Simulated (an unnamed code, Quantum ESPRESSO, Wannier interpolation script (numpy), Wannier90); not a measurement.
# Cr: spin Hall conductivity from Wannier functions

Wanted: a Wannier model of Cr with spin–orbit coupling and its spin Hall conductivity.

Main program and level: unnamed code; PBE, plane waves, spinors with spin–orbit coupling; Wannier interpolation.

## Step 1: Starting point

It takes space group Im-3m (No. 229, cubic). Conventional cell: a = 2.884 Å, b = 2.884 Å, c = 2.884 Å, α = 90.00°, β = 90.00°, γ = 90.00°. Nearest to Cr lie 8 Cr at 2.50 Å.

The cell is taken from the Crystallography Open Database. 

## Step 2: The state with spin–orbit coupling

Anomalous and spin Hall currents need spin–orbit coupling here, so the states are spinors from the start. The run fixes the density and the energy scale for the windows of the Wannier step. With the coupling on, the direction of the moments lowers the symmetry and decides which components may be finite. A path through the zone is solved too, as a test for the model.

Starting order: parallel moments, majority spin along (0.00, 0.00, 1.00).

Input file input.yaml:

```yaml
crystal:
  lattice:
    - [-1.44195, 1.44195, 1.44195]
    - [1.44195, -1.44195, 1.44195]
    - [1.44195, 1.44195, -1.44195]
  atoms:
    - { symbol: Cr, position: [0.0, 0.0, 0.0], spin: 2.5, spin_axis: [0.0, 0.0, 1.0] }
kpoints:
  mp_grid: { grid: [10, 10, 10] }
  band_path:
    path:
      - [0.0, 0.0, 0.0]
      - [0.5, -0.5, 0.5]
      - [0.0, 0.0, 0.5]
      - [0.0, 0.0, 0.0]
      - [0.25, 0.25, 0.25]
      - [0.5, -0.5, 0.5]
    npoints: 15
scf:
  occupations: { method: fermi_dirac, width: 0.05 }
  n_extra_bands: 14
  max_iter: 120
hamiltonian:
  xc: pbe
  pseudopotentials: { kind: nc_fr }
magnetization:
  noncollinear: true
  spin_orbit: true
basis:
  ecutwfc: 1020.0
output:
  write_bands: true
  eigenvalues: true
checkpoint:
  write: ck
```

Started as:

```sh
> dft run input.yaml --threads 2 --pin off --max-ram 6144MiB --backend cpu --events-out ev --progress --plain --runs-dir out
```

Numbers of over 12 decimals in the logs are rounded to 6 here.

The log of the run:

```text
Warning: basis.ecutwfc = 1020 eV is below the records' recommended 1278.935154 eV, and the density's cutoff is lower with it unless basis.ecutrho_ratio is high enough to keep the records' density cutoff: compare with a run at a higher cutoff
scf.n_extra_bands = 14 over 14 filled bands (N_el = 14.0): the run solves 28 bands
Engine: dft, aarch64-unknown-linux-gnu
Pseudopotentials: kind: nc_fr
Pseudopotential: Cr, nc_fr, valence charge 14, recommended cutoff 1278.935154 eV (normal), Cr.nc_fr.paw (PseudoDojo's, or run here from an input of PseudoDojo's: the run reads no file of this project's for it)
Functional definition: PBE
  parameter kappa = 0.804
  parameter beta = 0.066725
  exchange = pbe_x(kappa = kappa, mu = beta*pi^2/3)
  correlation = pbe_c(beta = beta)
Crystal: 1 atoms, lattice volume = 11.993 Å³
Basis set: ecut = 1020 eV, 935 PW (Γ)
Bands: 28, of which v1, the nominal top of the filled ones, is band 14 counted from 1 (13 counted from 0)
Symmetry: 8 space group operations + 8 with time reversal
Magnetic group: BNS 139.537 (UNI 1197), of the structure as read, at distance tolerance 2.3e-5 Å
k-points: 102 of 1000 (time reversal used)
Projection manifold: j_resolved (fully-relativistic pseudo-atomic orbitals)
Non-local potential: Cr, projectors of the file, l = 0: 2, l = 1: 4, l = 2: 4
Initial density: superposition of atomic densities (chi_scale 0.1, normalization cell)
Starting moments: Σ|m| = 2.5 μB on 1 of 1 site
Initial wavefunctions: pseudopotential atomic-orbital guess
Functional: x = pbe(κ = 0.804, μ = 0.219515), c = pbe(β = 0.066725)
SCF iter   1: F=—  HF=-2422.098338 eV  |F-HF|=—  |Δ(HF+E_count)|=         —  Δρ=3.56e-1  dr2=5.21e0  dr2_m=3.48e0  ethr=3.10e-3  |M|=7.05e-1 ∫|m|=7.25e-1 μB  |m|>n=0.0e0 m-floor=0.0e0 τ_xc=0.0e0 mc-row=0.0e0  β_m=0.30  ⟨swp⟩=6.3  Hψ=15186  notcnv=0  defer=255
preconditioner: auto → none  [metal: Δε(μ)=0.002 eV  Ē_g=13.738 eV  σ=0.050 eV  W_gap=0.01  n_scr=0 (ndim 8)  ℏωp=26.3 eV  f_vac=0.000  D(μ)=1.31/eV (n_scr^D=18)]
SCF iter   2: F=—  HF=-2421.019874 eV  |F-HF|=—  |Δ(HF+E_count)|=    1.08e0  Δρ=2.46e-1  dr2=2.99e-1  dr2_m=1.67e0  ethr=3.10e-3  |M|=6.97e-1 ∫|m|=7.07e-1 μB  |m|>n=0.0e0 m-floor=0.0e0 τ_xc=9.9e-4 mc-row=0.0e0  β_m=0.30  ⟨swp⟩=3.0  Hψ=6697  notcnv=0  defer=612
SCF iter   3: F=—  HF=-2421.149576 eV  |F-HF|=—  |Δ(HF+E_count)|=   1.30e-1  Δρ=1.97e-1  dr2=4.58e-2  dr2_m=1.07e0  ethr=2.13e-3  |M|=5.54e-1 ∫|m|=5.66e-1 μB  |m|>n=0.0e0 m-floor=0.0e0 τ_xc=1.9e-3 mc-row=0.0e0  β_m=0.30  ⟨swp⟩=2.2  Hψ=3916  notcnv=0  defer=600
SCF iter   4: F=—  HF=-2421.274144 eV  |F-HF|=—  |Δ(HF+E_count)|=   1.25e-1  Δρ=1.63e-1  dr2=5.72e-4  dr2_m=7.31e-1  ethr=3.27e-4  |M|=4.17e-1 ∫|m|=4.32e-1 μB  |m|>n=0.0e0 m-floor=0.0e0 τ_xc=2.1e-3 mc-row=0.0e0  β_m=0.30  ⟨swp⟩=2.2  Hψ=5261  notcnv=0  defer=574
SCF iter   5: F=—  HF=-2421.364808 eV  |F-HF|=—  |Δ(HF+E_count)|=   9.07e-2  Δρ=1.34e-1  dr2=6.17e-4  dr2_m=4.96e-1  ethr=4.09e-6  |M|=3.13e-1 ∫|m|=3.29e-1 μB  |m|>n=0.0e0 m-floor=0.0e0 τ_xc=2.0e-3 mc-row=0.0e0  β_m=0.30  ⟨swp⟩=2.2  Hψ=4529  notcnv=0  defer=552
SCF iter   6: F=—  HF=-2421.427585 eV  |F-HF|=—  |Δ(HF+E_count)|=   6.28e-2  Δρ=1.06e-1  dr2=4.14e-3  dr2_m=3.10e-1  ethr=4.09e-6  |M|=2.54e-1 ∫|m|=2.67e-1 μB  |m|>n=0.0e0 m-floor=0.0e0 τ_xc=1.6e-3 mc-row=0.0e0  β_m=0.30  ⟨swp⟩=2.6  Hψ=5013  notcnv=0  defer=552
SCF iter   7: F=—  HF=-2421.465850 eV  |F-HF|=—  |Δ(HF+E_count)|=   3.83e-2  Δρ=8.51e-2  dr2=1.01e-3  dr2_m=1.99e-1  ethr=4.09e-6  |M|=1.97e-1 ∫|m|=2.16e-1 μB  |m|>n=0.0e0 m-floor=0.0e0 τ_xc=1.3e-3 mc-row=0.0e0  β_m=0.30  ⟨swp⟩=2.3  Hψ=5204  notcnv=0  defer=554
Mixer restart at iter 7: flushing history
spin-set hold released at iteration 7 (site moments contracting): the magnetisation degrees of freedom join the quasi-Newton model from the next iteration; the mixer history was flushed
SCF iter   8: F=—  HF=-2421.490058 eV  |F-HF|=—  |Δ(HF+E_count)|=   2.42e-2  Δρ=6.58e-2  dr2=3.88e-4  dr2_m=1.19e-1  ethr=4.09e-6  |M|=1.67e-1 ∫|m|=1.88e-1 μB  |m|>n=0.0e0 m-floor=0.0e0 τ_xc=1.0e-3 mc-row=0.0e0  β_m=0.64  ⟨swp⟩=2.2  Hψ=3838  notcnv=0  defer=540
SCF iter   9: F=—  HF=-2421.528848 eV  |F-HF|=—  |Δ(HF+E_count)|=   3.88e-2  Δρ=9.31e-3  dr2=2.12e-5  dr2_m=2.38e-3  ethr=2.77e-6  |M|=3.94e-2 ∫|m|=5.24e-2 μB  |m|>n=0.0e0 m-floor=0.0e0 τ_xc=8.2e-5 mc-row=0.0e0  β_m=0.77  ⟨swp⟩=2.8  Hψ=5116  notcnv=0  defer=546
SCF iter  10: F=—  HF=-2421.530169 eV  |F-HF|=—  |Δ(HF+E_count)|=   1.32e-3  Δρ=3.06e-3  dr2=2.21e-6  dr2_m=2.58e-4  ethr=1.52e-7  |M|=1.30e-2 ∫|m|=1.92e-2 μB  |m|>n=0.0e0 m-floor=0.0e0 τ_xc=1.2e-5 mc-row=0.0e0  β_m=0.88  ⟨swp⟩=2.3  Hψ=5101  notcnv=0  defer=544
SCF iter  11: F=—  HF=-2421.530412 eV  |F-HF|=—  |Δ(HF+E_count)|=   2.44e-4  Δρ=5.33e-4  dr2=9.26e-7  dr2_m=7.81e-6  ethr=1.58e-8  |M|=1.63e-3 ∫|m|=1.98e-3 μB  |m|>n=0.0e0 m-floor=0.0e0 τ_xc=1.1e-7 mc-row=0.0e0  β_m=0.94  ⟨swp⟩=3.1  Hψ=5238  notcnv=0  defer=544
SCF iter  12: F=—  HF=-2421.530417 eV  |F-HF|=—  |Δ(HF+E_count)|=   4.68e-6  Δρ=2.17e-4  dr2=4.00e-6  dr2_m=1.98e-7  ethr=6.61e-9  |M|=1.43e-4 ∫|m|=2.95e-4 μB  |m|>n=0.0e0 m-floor=0.0e0 τ_xc=5.5e-9 mc-row=0.0e0  β_m=0.72  ⟨swp⟩=2.5  Hψ=3914  notcnv=0  defer=544
SCF iter  13: F=—  HF=-2421.530416 eV  |F-HF|=—  |Δ(HF+E_count)|=   1.06e-6  Δρ=6.84e-5  dr2=9.04e-8  dr2_m=1.28e-7  ethr=7.14e-10  |M|=2.41e-4 ∫|m|=2.92e-4 μB  |m|>n=0.0e0 m-floor=0.0e0 τ_xc=1.9e-9 mc-row=0.0e0  β_m=0.80  ⟨swp⟩=8.8  Hψ=15227  notcnv=0
SCF iter  14: F=—  HF=-2421.530416 eV  |F-HF|=—  |Δ(HF+E_count)|=   5.65e-8  Δρ=1.48e-5  dr2=4.64e-9  dr2_m=6.07e-9  ethr=6.46e-10  |M|=4.68e-5 ∫|m|=6.61e-5 μB  |m|>n=0.0e0 m-floor=0.0e0 τ_xc=4.8e-10 mc-row=0.0e0  β_m=0.90  ⟨swp⟩=2.4  Hψ=5623  notcnv=0
SCF iter  15: F=—  HF=-2421.530416 eV  |F-HF|=—  |Δ(HF+E_count)|=   4.97e-9  Δρ=3.49e-6  dr2=3.87e-10  dr2_m=1.41e-10  ethr=3.32e-11  |M|=4.24e-6 ∫|m|=1.04e-5 μB  |m|>n=0.0e0 m-floor=0.0e0 τ_xc=3.5e-11 mc-row=0.0e0  β_m=0.81  ⟨swp⟩=3.0  Hψ=5973  notcnv=0
SCF iter  16: F=-2421.530416 eV  HF=-2421.530416 eV  |F-HF|=8.19e-12  |Δ(HF+E_count)|=  6.09e-11  Δρ=5.09e-7  dr2=6.91e-12  dr2_m=1.35e-11  ethr=2.76e-12  |M|=4.26e-7 ∫|m|=3.71e-6 μB  |m|>n=0.0e0 m-floor=0.0e0 τ_xc=1.5e-12 mc-row=0.0e0  ⟨swp⟩=2.5  Hψ=4905  notcnv=0
WARN: the starting moments were not kept: the SCF closed with an absolute magnetisation of 3.7e-6 μB, where they sum to 2.5 μB in size (1 site). That is at most 0.1 of that sum. Measured as dr2_m measures the in/out step, that magnetisation stands 9.9e-12 eV from none, at or under the dr2_threshold of 1.0e-7 eV: it is no larger than a step whose dr2_m would equal this threshold. The system may hold no moment; this SC [...]
SCF 1 converged in 16 iterations: F = -2421.530416 eV  dr2 = 6.91e-12
NSCF: frozen V_eff on 76 k-points
SCF converged after 16 iterations
Magnetization: |M| = 0.0000 μB,  M = (+0.0000, +0.0000, -0.0000) μB
Absolute magnetization: 0.0000 μB (∫|m|)
  site 0: m = (-0.0000, +0.0000, -0.0000) μB, |m| = 0.0000 μB  (R = 1.03 Å)
Free energy (F): -2421.530416 eV
Harris-Foulkes:  -2421.530416 eV  (|F-HF|=8.19e-12)
Internal energy: -2421.523162 eV  (E = F + TS)
E sigma→0 (E₀):  -2421.526789 eV
Entropy (-TS):   -0.007254 eV (-7.254 meV/atom)
Fermi energy:    18.866437 eV
--- Per-component energies (eV) ---
  E_band       = -153.495471
  E_kinetic    = 1041.494050
  E_local      = -1647.081672  (includes V_loc(G=0)·N_el)
  E_nonlocal   = -170.404988
  E_hartree    = 493.321213
  E_xc         = -358.082736
  E_vxc        = -364.145374  (∫ρ·V_xc dr)
  E_ewald      = -1780.769030
  E_smearing   = -0.007254  (= −TS)
  E_closure    = -0.000000  (closes the sum)
  Σ components = -2421.530416   (vs F -2421.530416, Δ=0.00e0)
--- Band table (eV; the first three rows and the last of 102) ---
  k-point 0: bands = [... 10 lower, 17.9347, 17.9347, 17.9347, 17.9347, 17.9875, 17.9875, 19.9264, 19.9264, ... 10 higher]
  k-point 1: bands = [... 10 lower, 17.7961, 17.7961, 17.9204, 17.9204, 18.2411, 18.2411, 19.7676, 19.7676, ... 10 higher]
  k-point 2: bands = [... 10 lower, 17.4020, 17.4020, 17.7307, 17.7307, 19.0298, 19.0298, 19.5917, 19.5917, ... 10 higher]
  k-point 101: bands = [... 10 lower, 14.6912, 14.6912, 21.1738, 21.1738, 21.1738, 21.1738, 21.2416, 21.2416, ... 10 higher]
```

Run time: 22 s. Hardware: 2 threads of Arm Neoverse V2, shared host; peak memory 0.4 GiB.

This step gave:

- Fermi energy: 18.87 eV
- magnetization: 0 μB

The spin moment about the atom, smooth weight 0.5 Å wide vanishes on all atoms.

The moments are lost.

The cutoff lies under the one recommended for these potentials, to save time; total energies need not be converged at it.

## Step 3: The Wannier set

The dense sums are done on a tight-binding model made from this coarse mesh. The frozen window covers the Fermi energy, where the model has to be best; the outer window reaches high to give the trial orbitals states to project on.

Trial orbitals: Cr 4s, Cr 4p and Cr 3d (18 spinor functions). The windows are counted from the Fermi energy of the run before: outer to 47.5 eV above it, frozen to 3.0 eV.

input.yaml, the sections that differ from step 2:

```yaml
kpoints:
  mp_grid: { grid: [10, 10, 10] }
checkpoint:
  read: ck
  post_process_only: true
output:
  wannier:
    kmesh: [7, 7, 7]
    projections:
      - { species: Cr, l: s, shell: 4 }
      - { species: Cr, l: p, shell: 4 }
      - { species: Cr, l: d, shell: 3 }
    seedname: w
    disentanglement: { window: [10.87, 66.35], frozen_window: [10.87, 21.87] }
# crystal, scf, hamiltonian, magnetization, basis: as in step 2
```

The log of the run:

```text
[...]
Cr: the file doesn't list 4p, so it is added from the neutral free atom
[...]
Crystal: 1 atoms, lattice volume = 11.993 Å³
Basis set: ecut = 1020 eV, 935 PW (Γ)
Bands: 28, of which v1, the nominal top of the filled ones, is band 14 counted from 1 (13 counted from 0)
Symmetry: 8 space group operations + 8 with time reversal
[...]
k-points: 102 of 1000 (time reversal used)
Projection manifold: j_resolved (fully-relativistic pseudo-atomic orbitals)
[...]
Stability of the state it starts from, as read at its close in the noncollinear treatment: not read negative (Ritz values of 1 − χ₀K, real part plus size of imaginary part, from 0.49 to 0.59, by its mixing steps under the symmetry group of the SCF that read it)
Starting moments: Σ|m| = 2.5 μB on 1 of 1 site; this step starts from the density that it was given
[...]
NSCF: frozen V_eff on 102 k-points
SCF 1: post-processed at a frozen density
[...]
WARN: eigensolver did not converge in 4 slots of this pass, the one above among them; of largest residual over every band (k=22): 2 band(s) unlocked (lowest unlocked band 26, counted from 0; max residual 4.88e-3 eV among the unlocked bands, 4.88e-3 eV over every band); of lowest unlocked band (k=1): band 26
the Wannier pass solved 43 of the 343 points of its mesh, and has the states at the others by symmetry: states obtained by the crystal's operations at points that were solved too leave a residual of 7.44e-13 eV (read by the count's bands and the next), within 8.33e-6 eV
[...]
post-processed at a frozen density (a non-self-consistent diagonalisation pass)
Frozen density: held to its close (this run's Kohn–Sham map moves it by 1.003 times the closing residual that it is held to, a close tighter than 2.5e-8 e/Å³ being held as that figure; up to 4 times is held)
Magnetization: |M| = 0.0000 μB,  M = (-0.0000, +0.0000, -0.0000) μB
Absolute magnetization: 0.0000 μB (∫|m|)
  site 0: m = (+0.0000, +0.0000, -0.0000) μB, |m| = 0.0000 μB  (R = 1.03 Å)
Free energy (F): -2421.530416 eV
[...]
Internal energy: -2421.523162 eV  (E = F + TS)
E sigma→0 (E₀):  -2421.526789 eV
Entropy (-TS):   -0.007254 eV (-7.254 meV/atom)
Fermi energy:    18.866437 eV
[...]
--- Band table (eV; the first three rows and the last of 102) ---
  k-point 0: bands = [... 10 lower, 17.9347, 17.9347, 17.9347, 17.9347, 17.9875, 17.9875, 19.9264, 19.9264, ... 10 higher]
  k-point 1: bands = [... 10 lower, 17.7961, 17.7961, 17.9204, 17.9204, 18.2411, 18.2411, 19.7676, 19.7676, ... 10 higher]
  k-point 2: bands = [... 10 lower, 17.4020, 17.4020, 17.7307, 17.7307, 19.0298, 19.0298, 19.5917, 19.5917, ... 10 higher]
  k-point 101: bands = [... 10 lower, 14.6912, 14.6912, 21.1738, 21.1738, 21.1738, 21.1738, 21.2416, 21.2416, ... 10 higher]
```

The job ended after 39 s (2 threads; peak memory 1.2 GiB; 72 s of CPU time).

The run warns that some states missed the solver's threshold; the test on the path below shows whether that reached the model.

The run wrote the overlaps, projections and energies for the next step.

(Continued in part 2 of 2.)

[Logs and program files are shortened in this print: banners, set-up blocks, solver, clock and traceback lines can be left out without a mark of their own.]

[Logs are printed without paths, hosts, clocks, repeated set-up lines and the standing remarks that a program may print on its own settings, such as how far it seeks lower states.]

[Hosts, paths, dates, database ids (printed as entryN), source tags and the programs' standing remarks are cut or masked in the printed files.]

[Where a cell is said to come from a database of computed structures, the database is the Materials Project.]

[Lattice constants of own cells that a recipe calls measured were typed without a cited source.]

[This study's Quantum ESPRESSO runs used version 7.5.]
